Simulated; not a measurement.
**Where V_O (site 1) puts its levels in the gap of Ba2ZrO4 (I4/mmm)**

Charge states of V_O (site 1) in Ba2ZrO4 (I4/mmm), set against the band edges. Model: a cell of 28 host atoms with 1 O taken out.

Program: an electronic-structure code. Level of theory: place-levels on PBEsol runs: charge-transition levels and formation energies with image-charge correction and potential alignment at the atomic sites; PAW set soft_1. Results are calculated unless marked as measured.

**1. The structure**

The cell holds 27 atoms: 8 Ba, 4 Zr and 15 O. Cell: a = 8.344 Å, b = 8.344 Å, c = 7.286 Å, α = 106.6°, β = 106.6°, γ = 90.0°. It derives from Ba2ZrO4 (space group I4/mmm). Nearest the centre at fractional (0.421, 0.421, 0.683): Zr23 at 2.11 Å, Ba1 at 2.59 Å, Ba8 at 2.95 Å, Ba2 at 2.95 Å, Ba22 at 2.95 Å, Ba15 at 2.95 Å, O12 at 2.97 Å, O20 at 2.97 Å.

Coordinates:

```xyz
27
Lattice="0.0000 -8.3441 0.0000 8.3441 0.0000 0.0000 -2.0860 2.0860 6.6624" Properties=species:S:1:pos:R:3 pbc="T T T"
Ba    2.0860   -2.0860    1.9597
Ba    0.0000    0.0000    4.7026
Zr    0.0000    0.0000    0.0000
O     0.0000    0.0000    2.1092
O     0.0000   -2.0860    0.0000
O     2.0860    0.0000    0.0000
Ba    6.2581   -2.0860    1.9597
Ba    4.1721    0.0000    4.7026
Zr    4.1721    0.0000    0.0000
O     6.2581   -2.0860    4.5532
O     4.1721    0.0000    2.1092
O     4.1721   -2.0860    0.0000
O     6.2581    0.0000    0.0000
Ba    2.0860   -6.2581    1.9597
Ba    0.0000   -4.1721    4.7026
Zr    0.0000   -4.1721    0.0000
O     2.0860   -6.2581    4.5532
O     0.0000   -4.1721    2.1092
O     0.0000   -6.2581    0.0000
O     2.0860   -4.1721    0.0000
Ba    6.2581   -6.2581    1.9597
Ba    4.1721   -4.1721    4.7026
Zr    4.1721   -4.1721    0.0000
O     6.2581   -6.2581    4.5532
O     4.1721   -4.1721    2.1092
O     4.1721   -6.2581    0.0000
O     6.2581   -4.1721    0.0000
```

Screening for the image-charge correction: ε∞ = (4.51, 4.51, 4.67), ε0 = (57.83, 57.83, 21.31), computed on the host (DFPT, PBEsol).

The cell's shortest repeat is 7.3 Å.

**2. Charge states**

A transition level is the Fermi level at which two charge states cost the same, so each charge needs its own total energy, at its own relaxed structure.

Random displacements of about 0.05 Å break the site symmetry at the start, so that the relaxation can reach a distorted minimum if there is one. Forces are taken on a 2×2×2 shifted mesh. The cell holds 1 electron more than the neutral one, with a uniform background that keeps it neutral on the whole. The electron count is odd, so at least one spin is unpaired; this run locks the moment at 1 μB.

The sampling was tested on the host first: at the k-points planned (1x1x1 Gamma-centred) its energy lies 0.070 eV an atom from the dense-mesh value, so the final energies take a denser sampling.

One of the inputs; charge, spin and start change from state to state.

Contents of qm1_M1.relax/input.yaml:

```yaml
crystal:
  lattice:
    - [0.0, -4.17205938, 0.0]
    - [4.17205938, 0.0, 0.0]
    - [-2.08602969, 2.08602969, 6.66236898]
  atoms:
    - { symbol: Ba, position: [0.64707396, 0.64707396, 0.29414793] }
    - { symbol: Ba, position: [0.35292604, 0.35292604, 0.70585207] }
    - { symbol: Zr, position: [0.0, 0.0, 0.0] }
    - { symbol: O, position: [0.8417087, 0.8417087, 0.6834174] }
    - { symbol: O, position: [0.1582913, 0.1582913, 0.3165826] }
    - { symbol: O, position: [0.5, 0.0, 0.0] }
    - { symbol: O, position: [0.0, 0.5, 0.0] }
  supercell: [2, 2, 1]
  defects: [{ vacancy: 3 }]
total_charge: -1
basis:
  ecutwfc: 420
  xc_grid: 2
hamiltonian:
  xc: pbesol
  pseudopotentials: { kind: paw, paw: { folder: soft_1 }, xc_functional: pbe }
kpoints:
  mp_grid: { grid: [2, 2, 2], shift: [0.5, 0.5, 0.5] }
magnetization:
  spin_polarized: true
  initial_magnetization: 1
  spin_locking: { lock_magnetization: hard }
scf:
  occupations: { method: fixed }
  max_iter: 80
output:
  forces: true
  charged_corrections:
    epsilon: [4.51, 4.51, 4.67]
    static_epsilon: [57.83, 57.83, 21.31]
relax:
  f_tol: 0.02
  max_steps: 80
  random_displacement: { amplitude: 0.05, seed: 5270 }
checkpoint:
  write: "../qm1_M1.relax.run"
  compress: false
  write_wavefunctions: true
  write_every: 100000
```

Command:

```console
$ dft run input.yaml --threads 4 --pin off --max-ram 15073MiB --backend cpu --events-out ev --progress --plain --runs-dir out
```

The run of this state that the levels use, under PBEsol:

Contents of qm1_M1.point/input.yaml:

```yaml
crystal:
  checkpoint: "../qm1_M1.relax.run"
  host: checkpoint
total_charge: -1
basis:
  ecutwfc: 420
  xc_grid: 2
hamiltonian:
  xc: pbesol
  pseudopotentials: { kind: paw, paw: { folder: soft_1 }, xc_functional: pbe }
kpoints:
  mp_grid: { grid: [2, 2, 2], shift: [0.5, 0.5, 0.5] }
magnetization:
  spin_polarized: true
  initial_magnetization: 1
  spin_locking: { lock_magnetization: hard }
scf:
  occupations: { method: fixed }
  max_iter: 80
output:
  forces: true
  eigenvalues: true
  charged_corrections:
    epsilon: [4.51, 4.51, 4.67]
    static_epsilon: [57.83, 57.83, 21.31]
    defect_position: [0.420854, 0.420854, 0.683417]
  eigenstates: { localisation: true }
  populations: true
  efg: {}
  band_densities: [{ bands: [v1, v1] }, { bands: [c1, c1] }]
  write_density: true
  write_potential: true
  volumetric_format: npy
checkpoint:
  read: "../qm1_M1.relax.run"
  write: "../qm1_M1.point.run"
  compress: false
  write_wavefunctions: false
  write_every: 100000
```

Relaxations under PBEsol at a 2×2×2 shifted mesh; times on 4 threads of AMD EPYC 9R14 (Zen 4), shared host:

```tsv
charge	moment (μB)	occupations	outcome	steps	largest displacement against the far atoms (Å)	time
−1	1	fixed	converged	14	0.14	2.4 min
0	0	fixed	converged	5	0.10	21 s
+1	1	fixed	converged	5	0.18	44 s
0	2	fixed	converged	12	0.21	2 min
```

Single points under PBEsol at a 2×2×2 shifted mesh; times on 4 threads of AMD EPYC 9R14 (Zen 4), shared host:

```tsv
charge	moment (μB)	occupations	outcome	time
−1	1	fixed	converged	12 s
0	0	fixed	converged	4.6 s
+1	1	fixed	converged	11 s
0	2	fixed	converged	12 s
```

Distances (Å) from the ideal centre to the nearest atoms after relaxation with PBEsol:

```tsv
charge	moment (μB)	1.	2.	3.	4.	5.	6.
−1	1	Zr 2.24	Ba 2.72	O 2.92	O 2.94	O 2.96	Ba 2.99
0	0	Zr 2.22	Ba 2.67	O 2.93	O 2.94	O 2.97	O 2.97
0	2	Zr 2.31	Ba 2.72	O 2.87	O 2.89	O 2.90	O 2.95
+1	1	Zr 2.30	Ba 2.69	O 2.90	O 2.90	O 2.91	O 2.91
```

**3. place-levels, PBEsol, a 2×2×2 shifted mesh**

A charged cell interacts with its images and the background, and its potential has another zero than the host's. place-levels removes the first by a point-charge model, screened by the static dielectric constant since the ions have relaxed around the charge, and the second by comparing potentials at atoms far from the defect.

The host is a run of the defect-free crystal in the same cutoffs, grids and k-points, so that basis and sampling errors cancel in part in the differences. The host is run in a cell of 7 atoms on a matching mesh. Its band edges are searched through the zone by a band path, so the gap is smaller than, or equal to, that on the mesh. Chemical potentials are energies per atom of O (O2 molecule), run with the same functional and cutoff.

Contents of levels.point.yaml:

```yaml
host:
  run: host.point.run
states: [qm1_M1.point.run, q0.point.run, qp1_M1.point.run, q0_M2.point.run]
geometry_from:
  qm1_M1.point.run: qm1_M1.relax.run
  q0.point.run: q0.relax.run
  qp1_M1.point.run: qp1_M1.relax.run
  q0_M2.point.run: q0_M2.relax.run
  host.point.run: host.relax.run
chemical_potentials:
  O:
    energy: -558.291301
    dataset: <sha256 of the dataset>
epsilon: [4.51, 4.51, 4.67]
static_epsilon: [57.83, 57.83, 21.31]
vertical:
  - { from: qm1_M1.point.run, to: qm1_M1.point_neutral.run }
  - { from: qp1_M1.point.run, to: qp1_M1.point_neutral.run }
```

Command:

```console
$ dft place-levels levels.point.yaml -- --threads 4 --pin off --max-ram 15073MiB
```

Numbers of over 12 decimals in the logs are rounded to 6 here.

Output:

```text
[... repeated set-up lines and file paths are left out, and long positions are rounded to six places ...]
(+1/0) 3.145 eV above the valence edge (+3.199 eV without the band-filling correction), in the conduction band; not on the lower envelope
(0/-1) 3.065 eV above the valence edge (+3.624 eV without the band-filling correction), in the conduction band; not on the lower envelope
(+1/-1) 3.105 eV above the valence edge (+3.412 eV without the band-filling correction), in the conduction band: charges between them are lowest nowhere
formation energy of charge +1: +3.083 eV with the Fermi level at the valence edge
formation energy of charge 0: +6.228 eV with the Fermi level at the valence edge
formation energy of charge -1: +9.293 eV with the Fermi level at the valence edge
vertical -1 to 0: no energy, since no alignment is typed
  the change from vertical[0].from (qm1_M1.point.run) to vertical[0].to (qm1_M1.point_neutral.run): by its potential at epsilon [4.51, 4.51, 4.67] it stands at 0.343 0.358 0.001, with an rms radius of about 4.5 Å (3.2 3.1 0.9 Å across the planes of the cell's [...]
vertical +1 to 0: no energy, since no alignment is typed
  the change from vertical[1].from (qp1_M1.point.run) to vertical[1].to (qp1_M1.point_neutral.run): by its potential at epsilon [4.51, 4.51, 4.67] it stands at 0.413 0.412 0.688, with an rms radius of about 1.9 Å (1.2 1.2 0.8 Å across the planes of the cell's [...]
  edges by pbesol, gap 3.003 eV; the host is sampled to repeats of 18.75 Å
  the defect's cells are sampled to repeats of 18.75 Å, like sampling
  charge +1: -71886.1736 eV with its correction of -0.124 eV, at epsilon [57.83, 57.83, 21.31], aligned at sites: -0.1859 eV, mean over 17 atomic sites at or beyond 3.64 Å from the defect at [0.4209, 0.4209, 0.6834], with -0.008039 for the charge's moments [...]
  charge 0: +0.000 eV for its dipole among its images, +0.360 omitted
  charge -1: -71861.0541 eV with its correction of +0.213 eV, at epsilon [57.83, 57.83, 21.31], aligned at sites: -0.1508 eV, mean over 17 atomic sites at or beyond 3.64 Å from the defect at [0.4209, 0.4209, 0.6834], with +0.002977 for the charge's moments [...]
  charge 0: states[3] (q0_M2.point.run) stands 0.390 eV higher, with a moment of 2.00 μB against 0.00
  of states[2] (qp1_M1.point.run): the far atoms show a dipole or second moment of the defect's charge, for which the correction takes or leaves out 1.482 eV: further moments aren't read, and the relaxed atoms' own pattern can pass for one, so compare a [...]
  of states[1] (q0.point.run): a band-filling correction moves a carrier to the host's band edge, which changes its energy by -0.054 eV; [...]
  of states[0] (qm1_M1.point.run): it parts from the run at its places by a charge that spreads by about 3.2 Å along one vector (1.4 Å or more is wide), by its potential at epsilon [4.51, 4.51, 4.67], taken for that of held ions (one typed too small widens [...]
  of states[3] (q0_M2.point.run): its alignment with the host at atomic sites is doubtful: the mean over the far sites moves by -0.0988 eV from their farther parts to their nearer, more than 0.05 eV. [...]
  of vertical[0].from (qm1_M1.point.run): stability_check_not_made; [...]
```

Run time: 0.27 s. Hardware: 4 threads of AMD EPYC 9R14 (Zen 4), shared host.

Under PBEsol the gap is 3.00 eV, (+1/0) 3.14 (outside the gap) (with band filling), (0/−1) 3.06 (outside the gap) (with band filling) eV.

Levels between the charges placed, in eV above the valence top:

```tsv
	gap (eV)	(+1/0)	(0/−1)
PBEsol	3.00	3.14	3.06
```

Corrections by state:

```tsv
charge	moment (μB)	image terms and alignment (eV)	band filling (eV)	ε used	over the lowest of its charge, as the program ranks them, band filling apart (eV)
+1	1.0	-0.124	-	principal values (21.31, 57.83, 57.83)	0.000
0	0.0	0.000	-0.054	-	0.000
−1	1.0	0.213	-0.614	principal values (21.31, 57.83, 57.83)	0.000
0	2.0	0.000	-	-	0.390
```

The charged structures listed were also run neutral, and place-levels reads from each pair, by the potential or the spins, how wide the charge is by which they differ; that can be the carrier of either run.

```tsv
charge	rms radius (Å)	spread where it is widest against the cell (Å)	wide from (Å)	reading
+1	1.9	1.19	1.38	narrow
−1	4.5	3.16	1.38	wide
```

The neutral runs of these pairs need not share the spin of the lowest neutral state, and very wide values only mean spread over the cell.

From the program's caveats on the states, each cut to its opening words:

- charge +1 (1 μB): the far atoms show a dipole or second moment of the defect's charge, for which the correction takes or leaves out 1.482 eV: further moments aren't read, and [...]
- charge 0: a band-filling correction moves a carrier to the host's band edge, which changes its energy by -0.054 eV
- charge 0: the far atoms show a dipole or second moment of the defect's charge, for which the correction takes or leaves out 0.36 eV: further moments aren't read, and the [...]
- charge −1 (1 μB): it parts from the run at its places by a charge that spreads by about 3.2 Å along one vector (1.4 Å or more is wide), by its potential at epsilon [4.51, 4.51, [...]
- charge −1 (1 μB): a band-filling correction moves a carrier to the host's band edge, which changes its energy by -0.614 eV
- charge −1 (1 μB): its alignment with the host at atomic sites is doubtful: the mean over the far sites moves by -0.0786 eV from their farther parts to their nearer, more than [...]
- charge −1 (1 μB): the far atoms show a dipole or second moment of the defect's charge, for which the correction takes or leaves out 0.276 eV: further moments aren't read, and [...]
- charge −1 (1 μB): flagged: stability check not made
- charge 0 (2 μB): its alignment with the host at atomic sites is doubtful: the mean over the far sites moves by -0.0988 eV from their farther parts to their nearer, more than [...]
- charge 0 (2 μB): the far atoms show a dipole or second moment of the defect's charge, for which the correction takes or leaves out 1.173 eV: further moments aren't read, and [...]
- charge 0 (2 μB): its moments are held at its close (magnetization.spin_locking), by a field of 0.076 eV a Bohr magneton, and its energy and levels are of the state that this [...]

Formation energies (eV), elemental references (Δμ(O) = 0.00 eV):

```tsv
charge	Fermi level at the valence top	at the conduction bottom
+1	3.08	6.09
0	6.23	6.23
−1	9.29	6.29
```

**4. Placing the levels, PBEsol, precision f64**

Contents of qm1_M1.s0/input.yaml:

```yaml
crystal:
  checkpoint: "../qm1_M1.relax.run"
  host: checkpoint
total_charge: -1
basis:
  ecutwfc: 420
  xc_grid: 2
  precision: f64
hamiltonian:
  xc: pbesol
  pseudopotentials: { kind: paw, paw: { folder: soft_1 }, xc_functional: pbe }
kpoints:
  mp_grid: { grid: [2, 2, 2], shift: [0.5, 0.5, 0.5] }
magnetization:
  spin_polarized: true
  initial_magnetization: 1
  spin_locking: { lock_magnetization: hard }
scf:
  occupations: { method: fixed }
  max_iter: 80
output:
  forces: true
  eigenvalues: true
  charged_corrections:
    epsilon: [4.51, 4.51, 4.67]
    static_epsilon: [57.83, 57.83, 21.31]
    defect_position: [0.420854, 0.420854, 0.683417]
checkpoint:
  write: "../qm1_M1.s0.run"
  compress: false
  write_wavefunctions: false
  write_every: 100000
```

Elapsed: 32 s, on 4 threads; peak memory 1.3 GiB.

Contents of levels.s0.yaml:

```yaml
host:
  run: host.s0.run
states: [qm1_M1.s0.run, q0.s0.run, qp1_M1.s0.run, q0_M2.s0.run]
geometry_from:
  qm1_M1.s0.run: qm1_M1.relax.run
  q0.s0.run: q0.relax.run
  qp1_M1.s0.run: qp1_M1.relax.run
  q0_M2.s0.run: q0_M2.relax.run
  host.s0.run: host.relax.run
```

Command:

```console
$ dft place-levels levels.s0.yaml -- --threads 4 --pin off --max-ram 15073MiB
```

Output:

```text
[...]
edges by pbesol, gap 3.003 eV; the host is sampled to repeats of 18.75 Å
[... the lines on each state left out ...]
```

The job ended after 0.18 s (4 threads).

Under PBEsol the gap is 3.00 eV, (+1/0) 3.14 (outside the gap) (with band filling), (0/−1) 3.06 (outside the gap) (with band filling) eV; the stage before (PBEsol) gave a gap of 3.00 eV and levels within 0.00 eV of these.

**5. place-levels, PBEsol, xc grid 3**

qm1_M1.s1/input.yaml, as its differences from qm1_M1.s0/input.yaml of step 4:

```diff
@@ -6,4 +6,3 @@
   ecutwfc: 420
-  xc_grid: 2
-  precision: f64
+  xc_grid: 3
 hamiltonian:
@@ -28,3 +27,3 @@
 checkpoint:
-  write: "../qm1_M1.s0.run"
+  write: "../qm1_M1.s1.run"
   compress: false
```

It took 20 s on 4 threads; peak memory 1.8 GiB.

Contents of levels.s1.yaml:

```yaml
host:
  run: host.s1.run
states: [qm1_M1.s1.run, q0.s1.run, qp1_M1.s1.run, q0_M2.s1.run]
geometry_from:
  qm1_M1.s1.run: qm1_M1.relax.run
  q0.s1.run: q0.relax.run
  qp1_M1.s1.run: qp1_M1.relax.run
  q0_M2.s1.run: q0_M2.relax.run
  host.s1.run: host.relax.run
```

Command:

```console
$ dft place-levels levels.s1.yaml -- --threads 4 --pin off --max-ram 15073MiB
```

Output:

```text
[...]
edges by pbesol, gap 3.003 eV; the host is sampled to repeats of 18.75 Å
[... the lines on each state left out ...]
```

It took 0.17 s on 4 threads.

Under PBEsol the gap is 3.00 eV, (+1/0) 3.14 (outside the gap) (with band filling), (0/−1) 3.06 (outside the gap) (with band filling) eV; the stage before (PBEsol) gave a gap of 3.00 eV and levels within 0.00 eV of these.

**6. Placing the levels, PBEsol, density cutoff ratio 6**

qm1_M1.s2/input.yaml, as its differences from qm1_M1.s1/input.yaml of step 5:

```diff
@@ -6,3 +6,4 @@
   ecutwfc: 420
-  xc_grid: 3
+  xc_grid: 2
+  ecutrho_ratio: 6
 hamiltonian:
@@ -27,3 +28,3 @@
 checkpoint:
-  write: "../qm1_M1.s1.run"
+  write: "../qm1_M1.s2.run"
   compress: false
```

Wall time 20 s (4 threads); peak memory 1.8 GiB; 77 s of CPU time.

Contents of levels.s2.yaml:

```yaml
host:
  run: host.s2.run
states: [qm1_M1.s2.run, q0.s2.run, qp1_M1.s2.run, q0_M2.s2.run]
geometry_from:
  qm1_M1.s2.run: qm1_M1.relax.run
  q0.s2.run: q0.relax.run
  qp1_M1.s2.run: qp1_M1.relax.run
  q0_M2.s2.run: q0_M2.relax.run
  host.s2.run: host.relax.run
```

Command:

```console
$ dft place-levels levels.s2.yaml -- --threads 4 --pin off --max-ram 15073MiB
```

Output:

```text
[...]
edges by pbesol, gap 3.003 eV; the host is sampled to repeats of 18.75 Å
[... the lines on each state left out ...]
```

Run time: 0.15 s. Hardware: 4 threads.

Under PBEsol the gap is 3.00 eV, (+1/0) 3.14 (outside the gap) (with band filling), (0/−1) 3.06 (outside the gap) (with band filling) eV; the stage before (PBEsol) gave a gap of 3.00 eV and levels within 0.00 eV of these.

(Part 1 of 2 ends here.)

[Logs are printed without paths, hosts, clocks, repeated set-up lines and the standing remarks that a program may print on its own settings, such as how far it seeks lower states.]

[Hosts, paths, dates, database ids (printed as entryN), source tags and the programs' standing remarks are cut or masked in the printed files.]

[Where a table of states has a column of steps, it counts the stored structures, which are thinned; the runs took as many ionic steps or more.]

[A defect's name tells the site on which it was built; relaxed atoms can leave that site.]

[For some hosts the program warned that the k-mesh of the response run may be too coarse for force constants and the static dielectric constant; such warnings are not shown here.]
